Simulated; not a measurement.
# YbPd (Pm-3m): phonon inputs changed, part 2 of 2

Wanted: the effect of changed and faulty phonon settings on YbPd (Pm-3m).

DFT PBEsol, scalar-relativistic, plane waves, PAW.

So far, highest frequency on the path or at a solved wavevector (cm⁻¹): step 2 (phonons on a q mesh) 129; step 3 (test: SCF threshold 1e-07 eV) 129.

### Step 4. Test: Gaussian smearing 0.3 eV

The change under test: Gaussian smearing 0.3 eV. Smearing changes how the states near the Fermi level or the gap screen a displacement.

input.yaml reads:

```yaml
crystal:
  lattice:
    - [3.4238677546, 0.0, 0.0]
    - [0.0, 3.4238677546, 0.0]
    - [0.0, 0.0, 3.4238677546]
  atoms:
    - { symbol: Yb, position: [0.5, 0.5, 0.5] }
    - { symbol: Pd, position: [0.0, 0.0, 0.0] }
kpoints:
  mp_grid: { grid: [10, 10, 10] }
hamiltonian:
  xc: pbesol
scf:
  occupations: { method: gaussian, width: 0.3 }
output:
  eigenvalues: true
phonons:
  method: dfpt
  qmesh: [2, 2, 2]
  temperatures: { t_max: 1000, t_step: 50 }
  qpath:
    path:
      - [[0.0, 0.0, 0.0], [0.0, 0.5, 0.0], [0.5, 0.5, 0.0], [0.0, 0.0, 0.0], [0.5, 0.5, 0.5], [0.0, 0.5, 0.0]]
      - [[0.5, 0.5, 0.5], [0.5, 0.5, 0.0]]
    npoints: 10
```

Launch:

```console
dft run input.yaml --threads 8 --pin off --max-ram 14336MiB --backend cpu --events-out ev --progress --plain --runs-dir out
```

Numbers of over 12 decimals in the logs are rounded to 6 here.

Log:

```text
[...]
Crystal: 2 atoms, lattice volume = 40.138 Å³
Basis set: ecut = 420 eV, 751 PW (Γ), exchange–correlation on 48×48×48 points (8 copies of the dense FFT grid, shifted against one another)
Bands: 26, of which v1, the nominal top of the filled ones, is band 21 counted from 1 (20 counted from 0)
Symmetry: 48 space group operations
k-points: 56 of 1000
[...]
SCF iter   1: F=—  HF=-20584.748531 eV  |F-HF|=—  |Δ(HF+E_count)|=         —  Δρ=1.36e-2  dr2=1.06e-1  ethr=1.77e-3  ⟨swp⟩=5.2  Hψ=6129  notcnv=0
[...]
SCF iter  10: F=-20584.731260 eV  HF=-20584.731260 eV  |F-HF|=0.00e0  |Δ(HF+E_count)|=  1.46e-11  Δρ=1.37e-7  dr2=5.23e-12  ethr=1.00e-12  ⟨swp⟩=9.0  Hψ=8890  notcnv=0
SCF 1 converged in 10 iterations: F = -20584.731260 eV  dr2 = 5.23e-12
[...]
SCF iter   8: F=-20584.731260 eV  HF=-20584.731260 eV  |F-HF|=7.28e-12  |Δ(HF+E_count)|=  3.64e-12  Δρ=5.25e-9  dr2=7.42e-15  ethr=1.00e-12  ⟨swp⟩=2.3  Hψ=3713  notcnv=0
SCF 2 converged in 8 iterations: F = -20584.731260 eV  dr2 = 7.42e-15
[...]
SCF converged after 10 iterations
Free energy (F): -20584.731260 eV
[...]
Internal energy: -20584.569818 eV  (E = F + TS)
E sigma→0 (E₀):  -20584.650539 eV
Entropy (-TS):   -0.161442 eV (-80.721 meV/atom)
Fermi energy:    17.058337 eV
[...]
--- Band table (eV; the first three rows and the last of 56) ---
  k-point 0: bands = [... 17 lower, 16.5657, 16.5657, 16.5657, 16.6058, 19.7268, 19.7268, 24.4059, 24.4059, ... 1 higher]
  k-point 1: bands = [... 17 lower, 16.5537, 16.5770, 16.5770, 16.6177, 19.6248, 19.7141, 23.2704, 23.2704, ... 1 higher]
  k-point 2: bands = [... 17 lower, 16.5720, 16.6086, 16.6086, 16.6499, 19.3497, 19.4429, 22.0938, 22.0938, ... 1 higher]
  k-point 55: bands = [... 17 lower, 16.5821, 16.5821, 16.5821, 16.6252, 16.6252, 16.6252, 21.8325, 25.7287, ... 1 higher]
[...]
ASR residual: 5.377e-5 → 0.000e0 eV/Å²; symmetrization residual: 9.001e-6 eV/Å²
  ASR residual per site (eV/Å²): 1.29e-5 5.38e-5
  Γ frequencies (cm⁻¹): 0.00 0.00 0.00 117.21 117.21 117.21
--- Phonons (arbitrary-q DFPT): 4 irreducible q on the 2×2×2 mesh ---
[...]
interpolated dispersion: 62 rows × 6 modes
[...]
```

Run time: 1.8 min. Hardware: 8 threads of Arm Neoverse N1, shared host; peak memory 0.94 GiB.

Numbers from this step:

```yaml
sum_rule_residual_before_enforcement: 5.38e-5 eV/Å²
highest_frequency_on_the_path_or_at_a_solved_wavevector: 130.6 cm⁻¹
mean_frequency: 88.9 cm⁻¹
debye_temperature_second_moment: 173 K
logarithmic_mean_frequency: 83.9 cm⁻¹
highest_optical_mode_at_the_zone_centre_no_lo_to_term: 117.2 cm⁻¹
lowest_optical_zone_centre_mode: 117.2 cm⁻¹
lowest_mode_on_the_q_mesh_acoustic_modes_at_gamma_apart: 43.46 cm⁻¹
zero_point_energy_per_atom: 16.54 meV
heat_capacity_at_300_k: 24.53 J/(mol atoms K)
vibrational_entropy_at_300_k: 47.87 J/(mol atoms K)
```

Frequencies (cm⁻¹) solved at each irreducible wavevector; negative means imaginary. Frequencies by wavevector, by row:

| q in reciprocal lattice units | star | mode 1 | mode 2 | mode 3 | mode 4 | mode 5 | mode 6 |
| --- | --- | --- | --- | --- | --- | --- | --- |
| 0 0 0 | 1 | 0 | 0 | 0 | 117.2 | 117.2 | 117.2 |
| 0 0 -0.5 | 3 | 65.9 | 65.9 | 92.8 | 95.6 | 95.6 | 128.5 |
| 0 -0.5 -0.5 | 3 | 43.5 | 43.5 | 64.4 | 100.1 | 130.3 | 130.3 |
| -0.5 -0.5 -0.5 | 1 | 87.4 | 87.4 | 87.4 | 117.3 | 117.3 | 117.3 |

Patterns of degenerate modes are one choice out of their space. Modes at Γ, with each element's share of the kinetic energy:

| mode | frequency (cm⁻¹) | symmetry | Yb % | Pd % |
| --- | --- | --- | --- | --- |
| 1 | 0.0 | acoustic | 62 | 38 |
| 2 | 0.0 | acoustic | 62 | 38 |
| 3 | 0.0 | acoustic | 62 | 38 |
| 4 | 117.2 | T1u | 38 | 62 |
| 5 | 117.2 | T1u | 38 | 62 |
| 6 | 117.2 | T1u | 38 | 62 |

With Gaussian smearing 0.3 eV the modes on the same q mesh, paired by rank, move by up to 5.7 cm⁻¹.

### Step 5. Test: a typed displacement of 0.3 Å

The change under test: a typed displacement of 0.3 Å. A short step drowns in force noise and a long one picks up anharmonic terms. Against the base run the input also has finite displacements, to which this key belongs, in place of linear response, in the unit cell and a cap on SCF iterations.

input.yaml, the sections that differ from step 4:

```yaml
scf:
  occupations: { method: methfessel_paxton, width: 0.15 }
  max_iter: 50
phonons:
  method: fd
  supercell: [1, 1, 1]
  amplitude: 0.3
# crystal, kpoints, hamiltonian, output: as in step 4
```

Log:

```text
[...]
Crystal: 2 atoms, lattice volume = 40.138 Å³
Basis set: ecut = 420 eV, 751 PW (Γ), exchange–correlation on 48×48×48 points (8 copies of the dense FFT grid, shifted against one another)
Bands: 26, of which v1, the nominal top of the filled ones, is band 21 counted from 1 (20 counted from 0)
Symmetry: 48 space group operations
k-points: 56 of 1000
[...]
SCF iter   1: F=—  HF=-20588.186958 eV  |F-HF|=—  |Δ(HF+E_count)|=         —  Δρ=2.30e-1  dr2=3.20e1  ethr=3.10e-3  ⟨swp⟩=5.4  Hψ=6157  notcnv=0
[...]
SCF iter  14: F=-20584.601637 eV  HF=-20584.601637 eV  |F-HF|=4.37e-11  |Δ(HF+E_count)|=  2.18e-11  S|Δr|=    0.00e0  Δρ=2.24e-7  dr2=2.11e-11  ethr=1.00e-12  ⟨swp⟩=4.5  Hψ=5291  notcnv=0
SCF 1 converged in 14 iterations: F = -20584.601637 eV  dr2 = 2.11e-11
[...]
Symmetry: 6 space group operations
k-points: 116 of 1000 (time reversal used)
[...]
SCF iter  16: F=-20584.443010 eV  HF=-20584.443010 eV  |F-HF|=4.00e-11  |Δ(HF+E_count)|=  1.24e-10  S|Δr|=    0.00e0  Δρ=3.95e-7  dr2=2.86e-11  ethr=1.00e-12  ⟨swp⟩=5.9  Hψ=14002  notcnv=0
SCF 2 converged in 16 iterations: F = -20584.443010 eV  dr2 = 2.86e-11
[...]
SCF iter  15: F=-20584.443010 eV  HF=-20584.443010 eV  |F-HF|=5.46e-11  |Δ(HF+E_count)|=  3.64e-11  S|Δr|=    0.00e0  Δρ=4.59e-7  dr2=4.92e-11  ethr=1.00e-12  ⟨swp⟩=6.0  Hψ=14326  notcnv=0
SCF 3 converged in 15 iterations: F = -20584.443010 eV  dr2 = 4.92e-11
the harmonic batch is solved at displacements of 0.01875 Å and a dr2 threshold of 1.0e-9 eV too, to whose constants those of the typed 0.3 Å and 1.0e-9 eV are held (scf.occupations.method, Limitations)
SCF iter   1: F=—  HF=-20588.186958 eV  |F-HF|=—  |Δ(HF+E_count)|=         —  Δρ=2.30e-1  dr2=3.20e1  ethr=3.10e-3  ⟨swp⟩=5.4  Hψ=6157  notcnv=0
[...]
SCF iter  14: F=-20584.601637 eV  HF=-20584.601637 eV  |F-HF|=4.37e-11  |Δ(HF+E_count)|=  2.18e-11  S|Δr|=    0.00e0  Δρ=2.24e-7  dr2=2.11e-11  ethr=1.00e-12  ⟨swp⟩=4.5  Hψ=5291  notcnv=0
SCF 4 converged in 14 iterations: F = -20584.601637 eV  dr2 = 2.11e-11
[...]
SCF iter  11: F=-20584.601060 eV  HF=-20584.601060 eV  |F-HF|=0.00e0  |Δ(HF+E_count)|=  7.28e-12  S|Δr|=    0.00e0  Δρ=2.60e-7  dr2=1.76e-11  ethr=1.00e-12  ⟨swp⟩=5.2  Hψ=13094  notcnv=0
SCF 5 converged in 11 iterations: F = -20584.601060 eV  dr2 = 1.76e-11
[...]
SCF iter  12: F=-20584.601060 eV  HF=-20584.601060 eV  |F-HF|=4.00e-11  |Δ(HF+E_count)|=  1.82e-11  S|Δr|=    0.00e0  Δρ=3.71e-7  dr2=2.63e-11  ethr=1.00e-12  ⟨swp⟩=5.0  Hψ=12538  notcnv=0
SCF 6 converged in 12 iterations: F = -20584.601060 eV  dr2 = 2.63e-11
WARN: the harmonic batch is taken at displacements of 0.01875 Å and a dr2 threshold of 1.0e-9 eV from here on, in place of the typed 0.3 Å and 1.0e-9 eV, a step that its levels, its solves or its constants may not bear out (scf.occupations.method, Limitations); of what is allowed (1 % of a squared frequency or a pattern's product, and what the solves leave) the two part by 14.96
[...]
SCF iter   1: F=—  HF=-20588.186958 eV  |F-HF|=—  |Δ(HF+E_count)|=         —  Δρ=2.30e-1  dr2=3.20e1  ethr=3.10e-3  ⟨swp⟩=5.4  Hψ=6157  notcnv=0
[...]
SCF iter  14: F=-20584.601637 eV  HF=-20584.601637 eV  |F-HF|=5.09e-11  |Δ(HF+E_count)|=  2.18e-11  S|Δr|=    0.00e0  Δρ=2.24e-7  dr2=2.11e-11  ethr=1.00e-12  ⟨swp⟩=4.5  Hψ=5333  notcnv=0
SCF 7 converged in 14 iterations: F = -20584.601637 eV  dr2 = 2.11e-11
[...]
SCF iter   9: F=-20584.601493 eV  HF=-20584.601493 eV  |F-HF|=1.82e-11  |Δ(HF+E_count)|=  3.67e-10  S|Δr|=    0.00e0  Δρ=5.19e-7  dr2=5.63e-11  ethr=1.00e-12  ⟨swp⟩=5.6  Hψ=17008  notcnv=0
SCF 8 converged in 9 iterations: F = -20584.601493 eV  dr2 = 5.63e-11
[...]
SCF iter  10: F=-20584.601493 eV  HF=-20584.601493 eV  |F-HF|=2.91e-11  |Δ(HF+E_count)|=  4.37e-11  S|Δr|=    0.00e0  Δρ=3.92e-7  dr2=2.84e-11  ethr=1.00e-12  ⟨swp⟩=5.6  Hψ=13690  notcnv=0
SCF 9 converged in 10 iterations: F = -20584.601493 eV  dr2 = 2.84e-11
the harmonic batch is taken at displacements of 0.009375 Å and a dr2 threshold of 8.8e-10 eV from here on, in place of 0.01875 Å and 1.0e-9 eV, a step that its levels, its solves or its constants may not bear out (scf.occupations.method, Limitations); of what is allowed (1 % of a squared frequency or a pattern's product, and what the solves leave) the two part by 0.04
SCF converged after 14 iterations
[...]
Free energy (F): -20584.601637 eV
[...]
Internal energy: -20584.657310 eV  (E = F + TS)
E sigma→0 (E₀):  -20584.615555 eV
Entropy (-TS):   0.055673 eV (27.837 meV/atom)
Fermi energy:    16.929142 eV
[...]
--- Band table (eV; the first three rows and the last of 56) ---
  k-point 0: bands = [... 17 lower, 16.7446, 16.7446, 16.7446, 16.7735, 19.7506, 19.7506, 24.4545, 24.4545, ... 1 higher]
  k-point 1: bands = [... 17 lower, 16.7321, 16.7556, 16.7556, 16.7846, 19.6492, 19.7361, 23.3016, 23.3016, ... 1 higher]
  k-point 2: bands = [... 17 lower, 16.7486, 16.7861, 16.7861, 16.8146, 19.3755, 19.4573, 22.1228, 22.1228, ... 1 higher]
  k-point 55: bands = [... 17 lower, 16.7333, 16.7333, 16.7333, 16.8037, 16.8037, 16.8037, 21.8276, 25.7426, ... 1 higher]
--- Phonons: 2 displaced members + reference (amplitude 0.009375 Å, Σ member SCF iterations 19) ---
  symmetry images taken by strict's conditions (phonons.symmetry_images: auto; settled by no image being taken that strict refuses)
  ASR residual: 2.276e-4 → 0.000e0 eV/Å²; symmetrization residual: 1.583e-4 eV/Å²
  largest component of a force at the reference: 8.8e-29 eV/Å
  ASR residual per site (eV/Å²): 1.61e-4 2.28e-4
  Γ frequencies (cm⁻¹): 0.00 0.00 0.00 116.32 116.32 116.32
[...]
```

The job ended after 40 s (8 threads; peak memory 0.52 GiB; 3.2 min of CPU time).

Numbers from this step:

- sum-rule residual before enforcement: 2.28e-4 eV/Å²
- highest optical mode at the zone centre (no LO-TO term): 116.3 cm⁻¹
- lowest optical zone-centre mode: 116.3 cm⁻¹

Patterns of degenerate modes are one choice out of their space. Modes at Γ, with each element's share of the kinetic energy:

| mode | frequency (cm⁻¹) | symmetry | Yb % | Pd % |
| --- | --- | --- | --- | --- |
| 1 | 0.0 | acoustic | 62 | 38 |
| 2 | 0.0 | acoustic | 62 | 38 |
| 3 | 0.0 | acoustic | 62 | 38 |
| 4 | 116.3 | T1u | 38 | 62 |
| 5 | 116.3 | T1u | 38 | 62 |
| 6 | 116.3 | T1u | 38 | 62 |

With finite displacements and a typed displacement of 0.3 Å in place of linear response, the modes at Γ move by less than 0.1 cm⁻¹. The program judged the typed step too long and went on with 0.009375 Å, as its log says.

### Step 6. Results

```yaml
highest_optical_mode_at_the_zone_centre_no_lo_to_term_base: 116 cm⁻¹
lowest_optical_zone_centre_mode_base: 116 cm⁻¹
highest_optical_mode_at_the_zone_centre_no_lo_to_term_scf_threshold_1e_07_ev: 116 cm⁻¹
lowest_optical_zone_centre_mode_scf_threshold_1e_07_ev: 116 cm⁻¹
highest_optical_mode_at_the_zone_centre_no_lo_to_term_gaussian_smearing_0p3_ev: 117 cm⁻¹
lowest_optical_zone_centre_mode_gaussian_smearing_0p3_ev: 117 cm⁻¹
highest_optical_mode_at_the_zone_centre_no_lo_to_term_a_typed_displacement_of_0p3_a: 116 cm⁻¹
lowest_optical_zone_centre_mode_a_typed_displacement_of_0p3_a: 116 cm⁻¹
```

In words: Of the tests that ran, the largest move (5.7 cm⁻¹) comes with Gaussian smearing 0.3 eV. With SCF threshold 1e-07 eV the modes on the same q mesh, paired by rank, move by less than 0.1 cm⁻¹. With Gaussian smearing 0.3 eV the modes on the same q mesh, paired by rank, move by up to 5.7 cm⁻¹. With finite displacements and a typed displacement of 0.3 Å in place of linear response, the modes at Γ move by less than 0.1 cm⁻¹. The program judged the typed step too long and went on with 0.009375 Å, as its log says. The q mesh stands for a supercell only 6.8 Å across, so branches between the solved wavevectors are rough. With no gap, or one that is small against the smearing, the frequencies hang on the k mesh and the smearing, most of all near Kohn anomalies. The phonon runs are without spin polarisation, although Yb often carries a moment. The 4f shell is treated without a U, so valence and screening may be off. Spin-orbit coupling is left out, which can matter for the heavy elements here. These are harmonic frequencies at zero temperature: anharmonic shifts, linewidths and thermal expansion are left out.

[Logs are printed without paths, hosts, clocks, repeated set-up lines and the standing remarks that a program may print on its own settings, such as how far it seeks lower states.]

[Hosts, paths, dates, database ids (printed as entryN), source tags and the programs' standing remarks are cut or masked in the printed files.]
